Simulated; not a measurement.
# Formation energy and levels of the substitutional impurity N_F in Rb2LiAlF6 (Fm-3m)

Charge states of N_F in Rb2LiAlF6 (Fm-3m), set against the band edges. Model: a cell of 40 host atoms with 1 F taken out and 1 N put in.

Calculated with an electronic-structure code; place-levels on PBEsol runs: charge-transition levels and formation energies with image-charge correction and potential alignment at the atomic sites; PAW set soft_1.

Most raw output is cut from this account.

## (1) The structure

The cell holds 40 atoms: 8 Rb, 4 Li, 4 Al, 23 F and 1 N. Its edges and angles: a = 8.068 Å, b = 8.068 Å, c = 8.068 Å, α = 90.0°, β = 90.0°, γ = 90.0°. It derives from Rb2LiAlF6 (space group Fm-3m). Nearest the centre at fractional (0.772, 0.500, 0.500): N28 at 0.00 Å, Al14 at 1.84 Å, Li12 at 2.20 Å, F33 at 2.60 Å, F38 at 2.60 Å, F22 at 2.60 Å, F30 at 2.60 Å, Rb7 at 2.86 Å.

The host's dielectric constants go in as inputs: 2.22 for the electrons alone, 10.83 with the ions, computed on the host (DFPT, PBEsol).

The cell's shortest repeat is 8.1 Å.

## (2) The runs of each charge state

Levels follow from differences of total energies between charge states, each relaxed by itself.

Random displacements of about 0.05 Å break the site symmetry at the start, so that the relaxation can reach a distorted minimum if there is one. Forces are taken at one point at (¼, ¼, ¼). The cell holds 2 electrons more than the neutral one, with a uniform background that keeps it neutral on the whole.

The sampling was tested on the host first: at the k-points planned (1x1x1 shifted 0.25 0.25 0.25) its energy lies 0.000 eV an atom from the dense-mesh value, under the bound of 0.02 eV set for this test; that bounds the host's error, not the defect's.

One of the inputs; charge, spin and start change from state to state.

qm2.relax/input.yaml

```yaml
crystal:
  lattice:
    - [8.06774247, 0.0, 0.0]
    - [0.0, 8.06774247, 0.0]
    - [0.0, 0.0, 8.06774247]
  atoms:
    - { symbol: Rb, position: [0.25, 0.25, 0.75] }
    - { symbol: Rb, position: [0.25, 0.75, 0.25] }
    - { symbol: Rb, position: [0.75, 0.25, 0.25] }
    - { symbol: Rb, position: [0.75, 0.75, 0.75] }
    - { symbol: Rb, position: [0.25, 0.25, 0.25] }
    - { symbol: Rb, position: [0.25, 0.75, 0.75] }
    - { symbol: Rb, position: [0.75, 0.25, 0.75] }
    - { symbol: Rb, position: [0.75, 0.75, 0.25] }
    - { symbol: Li, position: [0.0, 0.0, 0.5] }
    - { symbol: Li, position: [0.0, 0.5, 0.0] }
    - { symbol: Li, position: [0.5, 0.0, 0.0] }
    - { symbol: Li, position: [0.5, 0.5, 0.5] }
    - { symbol: Al, position: [0.0, 0.0, 0.0] }
    - { symbol: Al, position: [0.0, 0.5, 0.5] }
    - { symbol: Al, position: [0.5, 0.0, 0.5] }
    - { symbol: Al, position: [0.5, 0.5, 0.0] }
    - { symbol: F, position: [0.22791825, 0.0, 0.0] }
    - { symbol: F, position: [0.22791825, 0.5, 0.5] }
    - { symbol: F, position: [0.72791825, 0.0, 0.5] }
    - { symbol: F, position: [0.72791825, 0.5, 0.0] }
    - { symbol: F, position: [0.0, 0.0, 0.22791825] }
    - { symbol: F, position: [0.0, 0.5, 0.72791825] }
    - { symbol: F, position: [0.5, 0.0, 0.72791825] }
    - { symbol: F, position: [0.5, 0.5, 0.22791825] }
    - { symbol: F, position: [0.27208175, 0.0, 0.5] }
    - { symbol: F, position: [0.27208175, 0.5, 0.0] }
    - { symbol: F, position: [0.77208175, 0.0, 0.0] }
    - { symbol: "N", position: [0.77208175, 0.5, 0.5] }
    - { symbol: F, position: [0.0, 0.22791825, 0.0] }
    - { symbol: F, position: [0.0, 0.72791825, 0.5] }
    - { symbol: F, position: [0.5, 0.22791825, 0.5] }
    - { symbol: F, position: [0.5, 0.72791825, 0.0] }
    - { symbol: F, position: [0.0, 0.27208175, 0.5] }
    - { symbol: F, position: [0.0, 0.77208175, 0.0] }
    - { symbol: F, position: [0.5, 0.27208175, 0.0] }
    - { symbol: F, position: [0.5, 0.77208175, 0.5] }
    - { symbol: F, position: [0.0, 0.0, 0.77208175] }
    - { symbol: F, position: [0.0, 0.5, 0.27208175] }
    - { symbol: F, position: [0.5, 0.0, 0.27208175] }
    - { symbol: F, position: [0.5, 0.5, 0.77208175] }
  host:
    repeats: [1, 1, 1]
    atoms:
      - { symbol: Rb, position: [0.25, 0.25, 0.75] }
      - { symbol: Rb, position: [0.25, 0.75, 0.25] }
      # ... 38 more atoms of the perfect host
total_charge: -2
basis:
  ecutwfc: 420
  xc_grid: 2
hamiltonian:
  xc: pbesol
  pseudopotentials: { kind: paw, paw: { folder: soft_1 }, xc_functional: pbe }
kpoints:
  mp_grid: { grid: [1, 1, 1], shift: [0.25, 0.25, 0.25] }
scf:
  occupations: { method: fixed }
  max_iter: 80
output:
  forces: true
  charged_corrections:
    epsilon: 2.22
    static_epsilon: 10.83
    defect_position: [0.772082, 0.5, 0.5]
relax:
  f_tol: 0.01
  max_steps: 80
  random_displacement: { amplitude: 0.05, seed: 7215 }
checkpoint:
  write: "../qm2.relax.run"
  compress: false
  write_wavefunctions: true
  write_every: 100000
```

The run is started by

```bash
> dft run input.yaml --threads 4 --pin off --max-ram 15073MiB --backend cpu --events-out ev --progress --plain --runs-dir out
```

The run of this state that the levels use, under PBEsol:

qm2.point/input.yaml

```yaml
crystal:
  checkpoint: "../qm2.relax.run"
  host: checkpoint
total_charge: -2
basis:
  ecutwfc: 420
  xc_grid: 2
hamiltonian:
  xc: pbesol
  pseudopotentials: { kind: paw, paw: { folder: soft_1 }, xc_functional: pbe }
kpoints:
  mp_grid: { grid: [1, 1, 1], shift: [0.25, 0.25, 0.25] }
scf:
  occupations: { method: fermi_dirac, width: 0.01 }
  max_iter: 80
output:
  forces: true
  eigenvalues: true
  charged_corrections:
    epsilon: 2.22
    static_epsilon: 10.83
    defect_position: [0.772082, 0.5, 0.5]
  eigenstates: { localisation: true }
  populations: true
  band_densities: [{ bands: [v1, v1] }, { bands: [c1, c1] }]
  write_density: true
  write_potential: true
  volumetric_format: npy
  elf: true
checkpoint:
  read: "../qm2.relax.run"
  write: "../qm2.point.run"
  compress: false
  write_wavefunctions: false
  write_every: 100000
```

Relaxations under PBEsol at one point at (¼, ¼, ¼); times on 4 threads of Arm Neoverse V1, shared host:

```tsv
charge	moment (μB)	occupations	outcome	steps	largest displacement against the far atoms (Å)	time
−2	0	fixed	converged	10	0.34	41 s
−1	1	fixed	converged	12	0.20	2.1 min
0	0	fixed	not converged	3	-	60 s
0	0	fermi-dirac	converged	8	0.07	46 s
0	2	fixed	converged	10	0.09	69 s
```

Single points under PBEsol at one point at (¼, ¼, ¼); times on 4 threads of Arm Neoverse V1, shared host:

```tsv
charge	moment (μB)	occupations	outcome	time
−2	0	fermi-dirac	converged	5.9 s
−1	1	fermi-dirac	converged	13 s
0	0	fermi-dirac	converged	5.6 s
0	2	fermi-dirac	converged	14 s
```

Distances (Å) from N28 to the nearest atoms after relaxation with PBEsol:

```tsv
charge	moment (μB)	1.	2.	3.	4.	5.	6.
−2	0	Al 1.75	Li 1.81	Rb 2.74	Rb 2.75	Rb 2.75	Rb 2.75
−1	1	Al 1.85	Li 1.93	F 2.73	F 2.73	Rb 2.79	Rb 2.79
0	0	Al 1.95	Li 2.12	F 2.68	F 2.68	F 2.68	F 2.68
0	2	Al 1.97	Li 2.13	F 2.69	F 2.69	F 2.70	F 2.70
```

## (3) Levels against the band edges, PBEsol, one point at (¼, ¼, ¼)

A charged cell interacts with its images and the background, and its potential has another zero than the host's. place-levels removes the first by a point-charge model, screened by the static dielectric constant since the ions have relaxed around the charge, and the second by comparing potentials at atoms far from the defect.

The host is a run of the defect-free crystal in the same cutoffs, grids and k-points, so that basis and sampling errors cancel in part in the differences. Its band edges come from a run of the primitive cell that searches the zone for them. Chemical potentials are energies per atom of F (F2 molecule) and N (N2 molecule), run with the same functional and cutoff.

levels.point.yaml

```yaml
host:
  run: host.point.run
  levels_from: { run: edges.point.run }
states: [qm2.point.run, qm1_M1.point.run, q0.point.run, q0_M2.point.run]
geometry_from:
  qm2.point.run: qm2.relax.run
  qm1_M1.point.run: qm1_M1.relax.run
  q0.point.run: q0.relax_smeared.run
  q0_M2.point.run: q0_M2.relax.run
  host.point.run: host.relax.run
chemical_potentials:
  F:
    energy: -797.650638
    dataset: "<sha256 of the dataset>"
  "N":
    energy: -378.476431
    dataset: "<sha256 of the dataset>"
epsilon: 2.22
static_epsilon: 10.83
vertical:
  - { from: qm2.point.run, to: qm2.point_neutral.run }
  - { from: qm1_M1.point.run, to: qm1_M1.point_neutral.run }
```

The run is started by

```bash
> dft place-levels levels.point.yaml -- --threads 4 --pin off --max-ram 15073MiB
```

It took 0.4 s on 4 threads of Arm Neoverse V1, shared host.

Under PBEsol the gap is 7.52 eV, (0/−1) 4.49, (−1/−2) 6.11 eV.

Levels between the charges placed, in eV above the valence top:

```tsv
	gap (eV)	(0/−1)	(−1/−2)
PBEsol	7.52	4.49	6.11
```

Corrections by state:

```tsv
charge	moment (μB)	image terms and alignment (eV)	band filling (eV)	ε used	over the lowest of its charge, as the program ranks them, band filling apart (eV)
0	2.0	0.000	-	-	0.000
−1	1.0	0.276	-	10.83	0.000
−2	0.0	1.107	-	10.83	0.000
0	0.0	0.000	-	-	1.414
```

The charged structures listed were also run neutral, and place-levels reads from each pair, by the potential or the spins, how wide the charge is by which they differ; that can be the carrier of either run.

```tsv
charge	rms radius (Å)	spread where it is widest against the cell (Å)	wide from (Å)	reading
−1	1.8	1.21	1.40	narrow
−2	2.0	1.25	1.40	narrow
```

The neutral runs of these pairs need not share the spin of the lowest neutral state, and very wide values only mean spread over the cell.

From the program's caveats on the states, each cut to its opening words:

- charge 0 (2 μB), −1 (1 μB): its displacements don't fall off away from the defect: farther atoms stand 0.021 Å off the host's places
- charge 0 (2 μB), −1 (1 μB): flagged: stability check not made
- charge −2: it parts from the run that its charge is read beside by 2 carriers, of which the mean alone is read, by its potential at epsilon 2.22, taken for that of held [...]
- charge 0: its displacements don't fall off away from the defect: farther atoms stand 0.018 Å off the host's places

Chemical potentials of the elements' reference phases, run alike. Formation energies (elemental references), with the Fermi level at the valence top and at the conduction bottom (gap 7.52 eV):

```tsv
charge	at valence top (eV)	at conduction bottom (eV)	correction included (eV)
0	8.07	8.07	0.00
−1	12.57	5.05	0.28
−2	18.68	3.64	1.11
```

(Fermi level (eV), lowest formation energy (eV)): (0.00, 8.07), (0.68, 8.07), (1.37, 8.07), (2.05, 8.07), (2.73, 8.07), (3.41, 8.07), (4.10, 8.07), (4.79, 7.78), (5.47, 7.10), (6.15, 6.37), (6.84, 5.01), (7.52, 3.64)

## (4) Placing the levels, PBEsol, cutoff 250

qm2.s0/input.yaml

```yaml
crystal:
  checkpoint: "../qm2.relax.run"
  host: checkpoint
total_charge: -2
basis:
  ecutwfc: 250
  xc_grid: 2
hamiltonian:
  xc: pbesol
  pseudopotentials: { kind: paw, paw: { folder: soft_1 }, xc_functional: pbe }
kpoints:
  mp_grid: { grid: [1, 1, 1], shift: [0.25, 0.25, 0.25] }
scf:
  occupations: { method: fermi_dirac, width: 0.01 }
  max_iter: 80
output:
  forces: true
  eigenvalues: true
  charged_corrections:
    epsilon: 2.22
    static_epsilon: 10.83
    defect_position: [0.772082, 0.5, 0.5]
checkpoint:
  write: "../qm2.s0.run"
  compress: false
  write_wavefunctions: false
  write_every: 100000
```

It took 5 s on 4 threads; peak memory 0.55 GiB; 18 s of CPU time.

levels.s0.yaml

```yaml
host:
  run: host.s0.run
  levels_from: { run: edges.s0.run }
states: [qm2.s0.run, qm1_M1.s0.run, q0.s0.run, q0_M2.s0.run]
geometry_from:
  qm2.s0.run: qm2.relax.run
  qm1_M1.s0.run: qm1_M1.relax.run
  q0.s0.run: q0.relax_smeared.run
  q0_M2.s0.run: q0_M2.relax.run
  host.s0.run: host.relax.run
```

The run is started by

```bash
> dft place-levels levels.s0.yaml -- --threads 4 --pin off --max-ram 15073MiB
```

Elapsed: 0.27 s, on 4 threads.

Under PBEsol the gap is 7.48 eV, (0/−1) 4.54, (−1/−2) 6.20 eV; the stage before (PBEsol) gave a gap of 7.52 eV and levels within 0.09 eV of these.

## (5) place-levels, PBEsol, cutoff 300

qm2.s1/input.yaml, as its differences from qm2.s0/input.yaml of step 4:

```diff
@@ -5,3 +5,3 @@
 basis:
-  ecutwfc: 250
+  ecutwfc: 300
   xc_grid: 2
@@ -23,3 +23,3 @@
 checkpoint:
-  write: "../qm2.s0.run"
+  write: "../qm2.s1.run"
   compress: false
```

Elapsed: 5.8 s, on 4 threads; peak memory 0.61 GiB.

levels.s1.yaml

```yaml
host:
  run: host.s1.run
  levels_from: { run: edges.s1.run }
states: [qm2.s1.run, qm1_M1.s1.run, q0.s1.run, q0_M2.s1.run]
geometry_from:
  qm2.s1.run: qm2.relax.run
  qm1_M1.s1.run: qm1_M1.relax.run
  q0.s1.run: q0.relax_smeared.run
  q0_M2.s1.run: q0_M2.relax.run
  host.s1.run: host.relax.run
```

The run is started by

```bash
> dft place-levels levels.s1.yaml -- --threads 4 --pin off --max-ram 15073MiB
```

Wall time 0.27 s (4 threads).

Under PBEsol the gap is 7.50 eV, (0/−1) 4.49, (−1/−2) 6.11 eV; the stage before (PBEsol) gave a gap of 7.48 eV and levels within 0.09 eV of these.

## (6) Placing the levels, PBEsol, cutoff 350

qm2.s2/input.yaml, as its differences from qm2.s1/input.yaml of step 5:

```diff
@@ -5,3 +5,3 @@
 basis:
-  ecutwfc: 300
+  ecutwfc: 350
   xc_grid: 2
@@ -23,3 +23,3 @@
 checkpoint:
-  write: "../qm2.s1.run"
+  write: "../qm2.s2.run"
   compress: false
```

Elapsed: 7.2 s, on 4 threads; peak memory 0.68 GiB; 26 s of CPU time.

levels.s2.yaml

```yaml
host:
  run: host.s2.run
  levels_from: { run: edges.s2.run }
states: [qm2.s2.run, qm1_M1.s2.run, q0.s2.run, q0_M2.s2.run]
geometry_from:
  qm2.s2.run: qm2.relax.run
  qm1_M1.s2.run: qm1_M1.relax.run
  q0.s2.run: q0.relax_smeared.run
  q0_M2.s2.run: q0_M2.relax.run
  host.s2.run: host.relax.run
```

The run is started by

```bash
> dft place-levels levels.s2.yaml -- --threads 4 --pin off --max-ram 15073MiB
```

It took 0.27 s on 4 threads.

Under PBEsol the gap is 7.52 eV, (0/−1) 4.50, (−1/−2) 6.12 eV; the stage before (PBEsol) gave a gap of 7.50 eV and levels within 0.00 eV of these.

## (7) Levels against the band edges, PBEsol, cutoff 460

qm2.s3/input.yaml, as its differences from qm2.s2/input.yaml of step 6:

```diff
@@ -5,3 +5,3 @@
 basis:
-  ecutwfc: 350
+  ecutwfc: 460
   xc_grid: 2
@@ -23,3 +23,3 @@
 checkpoint:
-  write: "../qm2.s2.run"
+  write: "../qm2.s3.run"
   compress: false
```

The job ended after 9.2 s (4 threads; peak memory 0.89 GiB).

levels.s3.yaml

```yaml
host:
  run: host.s3.run
  levels_from: { run: edges.s3.run }
states: [qm2.s3.run, qm1_M1.s3.run, q0.s3.run, q0_M2.s3.run]
geometry_from:
  qm2.s3.run: qm2.relax.run
  qm1_M1.s3.run: qm1_M1.relax.run
  q0.s3.run: q0.relax_smeared.run
  q0_M2.s3.run: q0_M2.relax.run
  host.s3.run: host.relax.run
```

The run is started by

```bash
> dft place-levels levels.s3.yaml -- --threads 4 --pin off --max-ram 15073MiB
```

It took 0.26 s on 4 threads.

Under PBEsol the gap is 7.52 eV, (0/−1) 4.49, (−1/−2) 6.11 eV; the stage before (PBEsol) gave a gap of 7.52 eV and levels within 0.01 eV of these.

## (8) Levels against the band edges, PBEsol, cutoff 700

qm2.s4/input.yaml, as its differences from qm2.s3/input.yaml of step 7:

```diff
@@ -5,3 +5,3 @@
 basis:
-  ecutwfc: 460
+  ecutwfc: 700
   xc_grid: 2
@@ -23,3 +23,3 @@
 checkpoint:
-  write: "../qm2.s3.run"
+  write: "../qm2.s4.run"
   compress: false
```

Wall time 16 s (4 threads); peak memory 1.4 GiB; 61 s of CPU time.

levels.s4.yaml

```yaml
host:
  run: host.s4.run
  levels_from: { run: edges.s4.run }
states: [qm2.s4.run, qm1_M1.s4.run, q0.s4.run, q0_M2.s4.run]
geometry_from:
  qm2.s4.run: qm2.relax.run
  qm1_M1.s4.run: qm1_M1.relax.run
  q0.s4.run: q0.relax_smeared.run
  q0_M2.s4.run: q0_M2.relax.run
  host.s4.run: host.relax.run
```

The run is started by

```bash
> dft place-levels levels.s4.yaml -- --threads 4 --pin off --max-ram 15073MiB
```

Run time: 0.26 s. Hardware: 4 threads.

Under PBEsol the gap is 7.52 eV, (0/−1) 4.49, (−1/−2) 6.11 eV; the stage before (PBEsol) gave a gap of 7.52 eV and levels within 0.00 eV of these.

## (9) Placing the levels, PBEsol, cutoff 800

qm2.s5/input.yaml, as its differences from qm2.s4/input.yaml of step 8:

```diff
@@ -5,3 +5,3 @@
 basis:
-  ecutwfc: 700
+  ecutwfc: 800
   xc_grid: 2
@@ -23,3 +23,3 @@
 checkpoint:
-  write: "../qm2.s4.run"
+  write: "../qm2.s5.run"
   compress: false
```

Run time: 19 s. Hardware: 4 threads; peak memory 1.6 GiB; 72 s of CPU time.

levels.s5.yaml

```yaml
host:
  run: host.s5.run
  levels_from: { run: edges.s5.run }
states: [qm2.s5.run, qm1_M1.s5.run, q0.s5.run, q0_M2.s5.run]
geometry_from:
  qm2.s5.run: qm2.relax.run
  qm1_M1.s5.run: qm1_M1.relax.run
  q0.s5.run: q0.relax_smeared.run
  q0_M2.s5.run: q0_M2.relax.run
  host.s5.run: host.relax.run
```

The run is started by

```bash
> dft place-levels levels.s5.yaml -- --threads 4 --pin off --max-ram 15073MiB
```

Elapsed: 0.26 s, on 4 threads.

Under PBEsol the gap is 7.52 eV, (0/−1) 4.49, (−1/−2) 6.11 eV; the stage before (PBEsol) gave a gap of 7.52 eV and levels within 0.00 eV of these.

## (10) Side by side

Levels between neighbouring charges, in eV above each run's own valence top:

```tsv
	gap (eV)	(0/−1)	(−1/−2)	CPU time a state at this stage (restarts are quicker than cold starts)
PBEsol, (¼, ¼, ¼)	7.52	4.49	6.11	34 s
cutoff 250 eV	7.48	4.54	6.20	30 s
cutoff 300 eV	7.50	4.49	6.11	34 s
cutoff 350 eV	7.52	4.50	6.12	42 s
cutoff 460 eV	7.52	4.49	6.11	59 s
cutoff 700 eV	7.52	4.49	6.11	1.8 min
cutoff 800 eV	7.52	4.49	6.11	2.1 min
```

Cost of the single points in the series (mean over the states), on Arm Neoverse V1, shared host:

```tsv
setting	threads	wall time	peak memory (GiB)	SCF cycles	plane waves
cutoff 250 eV	4	8 s	0.74	15	4729
cutoff 300 eV	4	9 s	0.86	16	6187
cutoff 350 eV	4	11 s	0.98	15	7809
cutoff 460 eV	4	15 s	1.3	15	11753
cutoff 700 eV	4	27 s	2.2	15	22119
cutoff 800 eV	4	33 s	2.6	15	27081
```

## (11) What came out

- gap of the host: 7.52 eV (PBEsol)
- level (0/minus 1): 4.49 eV above the valence top
- level (minus 1/minus 2): 6.11 eV above the valence top
- lowest of the charges placed, just above the valence top (0.02 eV): 0
- lowest of the charges placed, just below the conduction bottom (0.02 eV): −2
- lowest formation energy at mid-gap of the charges run, elemental references: 8.07 eV

**Reading.** Of the charges placed (−2, −1 and 0), the lowest changes at 4.49 eV (0/−1) and 6.11 eV (−1/−2) above the valence top, in a gap of 7.52 eV. Charges above 0 and below −2 were not placed, so these runs say nothing of levels that involve them. States placed: 0 at 2 μB and 0 μB; −1 at 1 μB; −2 at 0 μB. Other spin states or structures, where not listed, weren't placed. Against the last setting (cutoff 800 eV) the levels differ by up to 0.09 eV at cutoff 250 eV, 0.00 eV at cutoff 300 eV, 0.00 eV at cutoff 350 eV, 0.00 eV at cutoff 460 eV, 0.00 eV at cutoff 700 eV; coarse members of the series are not the defect's levels. N is taken at its element; compounds, which aren't counted here, bound the chemical potentials and would shift these formation energies. What this leaves open: one k-point off the zone centre stands for the whole zone; the images are only 8.1 Å apart; PBEsol makes the gap too small and tends to spread out bound carriers; where a gas molecule sets a chemical potential or the host's formation energy, its binding is uncorrected.

[Logs are printed without paths, hosts, clocks, repeated set-up lines and the standing remarks that a program may print on its own settings, such as how far it seeks lower states.]

[Hosts, paths, dates, database ids (printed as entryN), source tags and the programs' standing remarks are cut or masked in the printed files.]

[Where a table of states has a column of steps, it counts the stored structures, which are thinned; the runs took as many ionic steps or more.]

[A defect's name tells the site on which it was built; relaxed atoms can leave that site.]

[For some hosts the program warned that the k-mesh of the response run may be too coarse for force constants and the static dielectric constant; such warnings are not shown here.]
